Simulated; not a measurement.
# The vacancy V_O in SrO (Fm-3m) at charge +2, part 2 of 2

Wanted: the geometry of V_O at charge +2 in SrO (Fm-3m), and the states that it brings. We take a cell of 64 host atoms with 1 O taken out.

Plane-wave PAW DFT, r2SCAN; relaxation and single points of a defect supercell at fixed charge in a uniform background.

So far: Set-up; Relaxing the atoms, r2SCAN.

## (3) Levels and charges at this geometry

Level of this step: plane-wave PAW DFT, r2SCAN; single point of a charged defect supercell on the structure relaxed with r2SCAN; PAW set soft_1.

Defect states can disperse in a cell of this size, so the energy is taken again at a 2×2×2 shifted mesh, on the relaxed structure. This run also reports how far each state near the gap is spread.

The sampling is now a 2×2×2 shifted mesh.

Contents of qp2.point/input.yaml:

```yaml
crystal:
  checkpoint: "../qp2.relax.run"
  host: checkpoint
total_charge: 2
basis:
  ecutwfc: 500
  xc_grid: 2
hamiltonian:
  xc: r2scan
  pseudopotentials: { kind: paw, paw: { folder: soft_1 } }
kpoints:
  mp_grid: { grid: [2, 2, 2], shift: [0.5, 0.5, 0.5] }
scf:
  occupations: { method: fermi_dirac, width: 0.01 }
  max_iter: 60
output:
  forces: true
  eigenvalues: true
  charged_corrections:
    epsilon: 3.86
    static_epsilon: 21.43
    defect_position: [0.5, 0.5, 0.5]
  eigenstates: { localisation: true }
  populations: true
  band_densities: [{ bands: [v1, v1] }, { bands: [c1, c1] }]
  write_density: true
  write_potential: true
  volumetric_format: npy
  elf: true
checkpoint:
  read: "../qp2.relax.run"
  write: "../qp2.point.run"
  compress: false
  write_wavefunctions: false
  write_every: 100000
```

Command:

```
$ dft run input.yaml --threads 4 --pin off --max-ram 15073MiB --backend cpu --events-out ev --progress --plain --runs-dir out
```

Numbers of over 12 decimals in the logs are rounded to 6 here.

Log:

```text
[...]
crystal.checkpoint: the structure is that of <dir>, a `relax` run, at its step 5: its result, under r2scan at a charge of 2 e; 63 atoms read, 0 with a starting moment; crystal.structure_sha256 for this input is
[...]
Crystal: 63 atoms, lattice volume = 1099.279 Å³
Basis set: ecut = 500 eV, 28017 PW (Γ), exchange–correlation on 160×160×160 points (8 copies of the dense FFT grid, shifted against one another)
Bands: 315, of which v1, the nominal top of the filled ones, is band 252 counted from 1 (251 counted from 0)
Symmetry: 1 space group operations
[...]
k-points: 4 of 8 (time reversal used)
[...]
SCF iter   5: F=-131513.558785 eV  HF=-131513.558785 eV  |F-HF|=1.76e-8  |Δ(HF+E_count)|=  1.75e-10  Δρ=1.82e-6  dr2=3.63e-8  dr2_τ=1.03e-9  ethr=1.98e-11  ⟨swp⟩=9.0  Hψ=7616  notcnv=0
SCF 1 converged in 5 iterations: F = -131513.558785 eV  dr2 = 3.63e-8
[...]
SCF converged after 5 iterations
Free energy (F): -131513.558785 eV
[...]
Internal energy: -131513.558785 eV  (E = F + TS)
E sigma→0 (E₀):  -131513.558785 eV
Fermi energy:    8.600175 eV
[...]
--- Forces (eV/Å), atoms counted from 1 ---
  atom   1  Sr     0.00034457     0.00039252     0.00013527
  atom   2  Sr     0.00045366     0.00151095     0.00000147
  [... 24 atoms left out ...]
  atom  27  Sr     0.00032732    -0.00187032    -0.00230347
  [... 10 atoms left out ...]
  atom  38  O     -0.00137281     0.00190124     0.00095032
  [... 3 atoms left out ...]
  atom  42  Sr    -0.00236566    -0.00020327    -0.00268466
  [... 3 atoms left out ...]
  atom  46  O     -0.00162347     0.00238268    -0.00307859
  [... 1 atom left out ...]
  atom  48  O     -0.00235957     0.00311204     0.00012880
  atom  49  Sr    -0.00181284    -0.00176108    -0.00056137
  [... 7 atoms left out ...]
  atom  57  Sr     0.00161861     0.00194821    -0.00045225
  atom  58  Sr     0.00202774     0.00125836     0.00198397
  atom  59  Sr    -0.00036161     0.00125934     0.00139924
  [... 2 atoms left out ...]
  atom  62  O     -0.00355563     0.00070285    -0.00192289
  [... 1 atom left out ...]
  max |Σ_I F_I| component: 2.93e-2 eV/Å
--- Charged-cell corrections in eV (Makov–Payne, q = +2.000 e, ε = 3.860 of the electrons, 21.430 with the ions) ---
[...]
E_corr1          = +2.051147  (monopole, q²α_M/2εL)
  F Makov-Payne    = n/a  (the rows are of the electrons' constant alone; dft place-levels tells what screens the charge)
[...]
--- Band table (eV) ---
[...]
[... further k-points left out ...]
--- Löwdin populations: 63 sites ---
  site symbol       q [e]
     0     Sr      8.3312
     1     Sr      8.3312
  [... 24 atoms left out ...]
    26     Sr      8.3219
  [... 10 atoms left out ...]
    37      O      7.3653
  [... 3 atoms left out ...]
    41     Sr      8.3219
  [... 3 atoms left out ...]
    45      O      7.3654
  [... 1 atom left out ...]
    47      O      7.3653
    48     Sr      8.3219
  [... 7 atoms left out ...]
    56     Sr      8.3219
    57     Sr      8.3219
    58     Sr      8.3220
  [... 2 atoms left out ...]
    61      O      7.3653
  [... 1 atom left out ...]
  spilling = 0.018045 (of n_electrons = 504.000000)
--- Band densities, each state counted as filled ---
  window                                       electrons  max residual (eV)  cut levels
  bands: [v1, v1]                               2.000000             2.8e-9           4
  bands: [c1, c1]                               2.000000             2.0e-4           0
```

It took 2.8 min on 4 threads of Arm Neoverse V2, shared host; peak memory 7.4 GiB; 11 min of CPU time.

Reading the cycles: dr2 is the Hartree energy of the density residual (eV), the measure of convergence; HF is the Harris–Foulkes estimate of the energy, which meets the free energy F at convergence.

Under r2SCAN at a 2×2×2 shifted mesh the largest force component on this structure is 0.00 eV/Å.

From eigenstates.tsv, first k-point; energies on the run's zero. The participation number counts the atoms that a state is spread over, of 63; bands count from 0.

```
spin  band  energy (eV)  occupation  participation  largest share on  share
both   246        7.336        2.00           20.7               O39   0.09
both   247        7.336        2.00           20.7               O22   0.09
both   248        7.341        2.00           21.0               O15   0.07
both   249        7.391        2.00           18.8               O14   0.07
both   250        7.409        2.00           23.0                O6   0.07
both   251        7.409        2.00           23.0               O47   0.06
both   252        9.784        0.00            9.2              Sr27   0.13
both   253       11.743        0.00           53.2              Sr27   0.03
both   254       11.804        0.00           57.1              Sr42   0.02
both   255       11.804        0.00           57.1              Sr59   0.02
both   256       12.285        0.00           53.1              Sr49   0.03
```

Under r2SCAN at the first k-point of a 2×2×2 shifted mesh, the highest filled state is spread over 23 of 63 atoms, and the lowest empty one, 2.38 eV above it, is spread over 9 of 63 atoms.

Löwdin populations of the atoms near the centre, and their excess over far atoms of the same element, which can also hold differences between inequivalent host sites (the log counts sites from 0):

```
atom  distance from the centre (Å)  electrons  excess
Sr59                          2.77      8.322  -0.008
Sr42                          2.77      8.322  -0.008
Sr57                          2.78      8.322  -0.008
Sr49                          2.78      8.322  -0.008
Sr58                          2.78      8.322  -0.008
Sr27                          2.78      8.322  -0.008
 O48                          3.58      7.365  -0.005
 O62                          3.58      7.365  -0.005
```

Smooth density of the highest filled band in the ac plane at fractional y = 0.500, through the centre, with atoms of Sr and O within 0.45 Å of it.

Values in units of 1e-2 Å⁻³, 13 rows by 16 columns, each cell a mean:
```
0.1 0.0 0.0 0.0 0.0 0.0 0.0 0.0 0.0 0.0 0.0 0.0 0.0 0.0 0.0 0.0
0.0 0.0 0.0 0.0 0.0 0.0 0.0 0.0 0.0 0.0 0.0 0.0 0.0 0.0 0.0 0.0
0.0 0.0 0.1 0.4 0.8 0.1 0.0 0.0 0.0 0.0 0.1 0.6 0.7 0.1 0.0 0.0
0.0 0.0 0.1 0.9 2.1 0.2 0.0 0.0 0.0 0.0 0.1 1.3 1.8 0.1 0.0 0.0
0.0 0.0 0.0 0.1 0.1 0.0 0.0 0.0 0.0 0.0 0.0 0.1 0.1 0.0 0.0 0.0
0.0 0.0 0.0 0.0 0.0 0.0 0.0 0.0 0.0 0.0 0.0 0.0 0.0 0.0 0.0 0.0
0.1 0.0 0.0 0.0 0.0 0.0 0.0 0.0 0.0 0.0 0.0 0.0 0.0 0.0 0.0 0.1
0.0 0.0 0.0 0.0 0.0 0.0 0.0 0.0 0.0 0.0 0.0 0.0 0.0 0.0 0.0 0.0
0.0 0.0 0.0 0.1 0.2 0.1 0.0 0.0 0.0 0.0 0.0 0.2 0.2 0.0 0.0 0.0
0.0 0.0 0.1 1.1 2.5 0.2 0.0 0.0 0.0 0.0 0.1 1.5 2.1 0.2 0.0 0.0
0.0 0.0 0.0 0.2 0.3 0.1 0.0 0.0 0.0 0.0 0.0 0.3 0.3 0.1 0.0 0.0
0.0 0.0 0.0 0.0 0.0 0.0 0.0 0.0 0.0 0.0 0.0 0.0 0.0 0.0 0.0 0.0
0.1 0.0 0.0 0.0 0.0 0.0 0.0 0.1 0.1 0.0 0.0 0.0 0.0 0.0 0.0 0.1
```
Columns run along a (10.3 Å), rows up along c (10.3 Å). Atoms in or near the plane, at fractional coordinates: Sr at (0.00, 0.25), Sr at (0.25, 0.00), O at (0.00, 0.00), O at (0.25, 0.25), Sr at (0.00, 0.75), Sr at (0.23, 0.50), O at (0.00, 0.50), O at (0.25, 0.75), Sr at (0.50, 0.23), Sr at (0.75, 0.00), O at (0.50, 0.00), O at (0.75, 0.25), Sr at (0.50, 0.77), Sr at (0.77, 0.50) and more.

Smooth density of the lowest empty band in the ac plane at fractional y = 0.500, through the centre, with atoms of Sr and O within 0.45 Å of it.

Values in Å⁻³, 13 rows by 16 columns, each cell a mean:
```
0.00 0.00 0.00 0.00 0.00 0.00 0.00 0.01 0.02 0.00 0.00 0.00 0.00 0.00 0.00 0.00
0.00 0.00 0.00 0.00 0.00 0.00 0.00 0.01 0.01 0.00 0.00 0.00 0.00 0.00 0.00 0.00
0.00 0.00 0.00 0.01 0.00 0.00 0.00 0.01 0.02 0.00 0.00 0.00 0.01 0.00 0.00 0.00
0.00 0.00 0.00 0.00 0.02 0.00 0.00 0.01 0.01 0.00 0.00 0.01 0.01 0.00 0.00 0.00
0.00 0.00 0.00 0.00 0.00 0.00 0.02 0.03 0.04 0.02 0.01 0.00 0.00 0.00 0.00 0.00
0.00 0.00 0.00 0.00 0.01 0.02 0.06 0.09 0.10 0.07 0.03 0.00 0.01 0.01 0.00 0.00
0.03 0.01 0.02 0.01 0.02 0.02 0.07 0.11 0.12 0.09 0.04 0.01 0.01 0.03 0.01 0.03
0.00 0.00 0.00 0.00 0.00 0.01 0.05 0.08 0.08 0.06 0.02 0.00 0.00 0.00 0.00 0.00
0.00 0.00 0.00 0.00 0.00 0.00 0.01 0.02 0.02 0.01 0.00 0.00 0.00 0.00 0.00 0.00
0.00 0.00 0.00 0.01 0.02 0.00 0.00 0.01 0.01 0.00 0.00 0.01 0.01 0.00 0.00 0.00
0.00 0.00 0.00 0.00 0.00 0.00 0.00 0.01 0.02 0.00 0.00 0.00 0.00 0.00 0.00 0.00
0.00 0.00 0.00 0.00 0.00 0.00 0.00 0.00 0.01 0.00 0.00 0.00 0.00 0.00 0.00 0.00
0.00 0.00 0.00 0.00 0.00 0.00 0.00 0.01 0.03 0.00 0.00 0.00 0.00 0.00 0.00 0.00
```
Columns run along a (10.3 Å), rows up along c (10.3 Å). Atoms in or near the plane, at fractional coordinates: Sr at (0.00, 0.25), Sr at (0.25, 0.00), O at (0.00, 0.00), O at (0.25, 0.25), Sr at (0.00, 0.75), Sr at (0.23, 0.50), O at (0.00, 0.50), O at (0.25, 0.75), Sr at (0.50, 0.23), Sr at (0.75, 0.00), O at (0.50, 0.00), O at (0.75, 0.25), Sr at (0.50, 0.77), Sr at (0.77, 0.50) and more.

ELF in the ac plane at fractional y = 0.500, through the centre, with atoms of Sr and O within 0.45 Å of it. It is the smooth field of the valence electrons, not physical close to the nuclei.

Ten even steps from '_' (0.01) to '@' (0.86), each cell a mean:
```
##@@##::==@@##==%%@@--::%%@@##%%@@++..##@@**++@@%%..==@@%%
%%%%++....##@@@@@@**....++##%%##**--__--%%@@@@%%==__--##%%
::::..____..::--::..____..::::::..______..::--::______..::
##++--____--======--..__==##%%%%**::__::==++==--..__..==**
%%@@%%::::##@@@@@@%%::::%%@@++##@@**..++@@@@@@%%++..++@@%%
..##@@--::%%%%++##@@==::%%##..--@@**..##@@****@@**..**@@==
++%%%%::--%%%%**%%@@==..##@@%%@@@@==..##@@####@@**..++@@##
@@%%++__::**%%%%%%##==__--%%@@@@**....**%%%%%%##==__::##@@
::..______..::::--::::____::==--..__..::----::::..____..::
++++--__..++****==..____________________--++****--__..==++
@@@@**..++@@@@%%@@##::________________++%%@@%%@@%%::--%%@@
++%%##::##%%::::%%@@++..____________::%%@@**..++@@--==@@##
##@@##::**@@++++@@@@==______________::##@@##==##@@--==@@%%
%%%%++..--%%@@@@%%++..________________::**%%@@@@**..::##%%
::::..____::--::....________..__________..::--::..____..::
**==::__..--++++**++--__..++##**--__..==++**++==::____--++
@@@@##..::%%@@%%@@%%==..++@@@@@@%%::..##@@@@@@@@**..==@@@@
::##@@----@@%%==##@@==::%%%%==**@@++..##%%++**@@**..**@@==
--%%@@--::%%@@##%%@@----@@##..==@@**..**@@%%%%@@**..**@@**
@@@@**....**##%%%%**::..##@@%%%%@@==__==##%%%%##--__--%%@@
--::..____....::::..____::==++++--..__....::::..______..--
++==--____--****++::____::--====--..__..==****++::__..==++
@@@@##..--@@@@%%@@%%::::##@@@@@@%%==__++@@@@%%@@##..==%%@@
++%%%%::++@@++..**@@--::%%%%++##@@++..##@@--::%%%%::++@@##
```
Columns run along a (10.3 Å), rows up along c (10.3 Å). Atoms in or near the plane, at fractional coordinates: Sr at (0.00, 0.25), Sr at (0.25, 0.00), O at (0.00, 0.00), O at (0.25, 0.25), Sr at (0.00, 0.75), Sr at (0.23, 0.50), O at (0.00, 0.50), O at (0.25, 0.75), Sr at (0.50, 0.23), Sr at (0.75, 0.00), O at (0.50, 0.00), O at (0.75, 0.25), Sr at (0.50, 0.77), Sr at (0.77, 0.50) and more.

## (4) Summary of results

| Property | Result |
| --- | --- |
| charge | +2 |
| total moment | none, the run has no spin polarisation |
| energy gained in the first finished relaxation of this state as set up | 2.39 eV, from the randomly displaced start |
| largest displacement from the ideal sites | 0.20 Å |
| atoms nearest to the centre | Sr 2.77, Sr 2.77, Sr 2.78, Sr 2.78, Sr 2.78, Sr 2.78 Å |
| correction by place-levels, image charge and alignment (r2SCAN) | 0.27 eV |
| highest filled state at the first k-point | spread over 23 of 63 atoms |
| lowest empty state at the first k-point | 2.38 eV above it, spread over 9 of 63 atoms |

**Reading.** At charge +2 the cell relaxes by 2.39 eV from its start (a figure that depends in part on that start) in its first finished relaxation; after the last one (r2SCAN) atoms stand up to 0.20 Å from the ideal sites; at the first k-point the highest filled state is spread over 23 of 63 atoms and the lowest empty one lies 2.38 eV above it. place-levels (r2SCAN) holds charge +2 at 0 μB, and puts (+2/+1) at 1.57 eV above the valence top, with a gap of 3.80 eV. The energy fell by 2.394 eV from the randomly displaced start; against the sites as typed, Sr59 ends farthest off, by 0.20 Å, once the mean shift is taken out. Against a neutral run at the same places, place-levels reads the difference in charge as narrow (0.63 Å where it is widest against the cell, wide from 1.79 Å); the carrier so read can be that of either run. What this leaves open: r2SCAN makes the gap too small and tends to spread out bound carriers.

[Logs are printed without paths, hosts, clocks, repeated set-up lines and the standing remarks that a program may print on its own settings, such as how far it seeks lower states.]

[Hosts, paths, dates, database ids (printed as entryN), source tags and the programs' standing remarks are cut or masked in the printed files.]

[A defect's name tells the site on which it was built; relaxed atoms can leave that site.]

[For some hosts the program warned that the k-mesh of the response run may be too coarse for force constants and the static dielectric constant; such warnings are not shown here.]
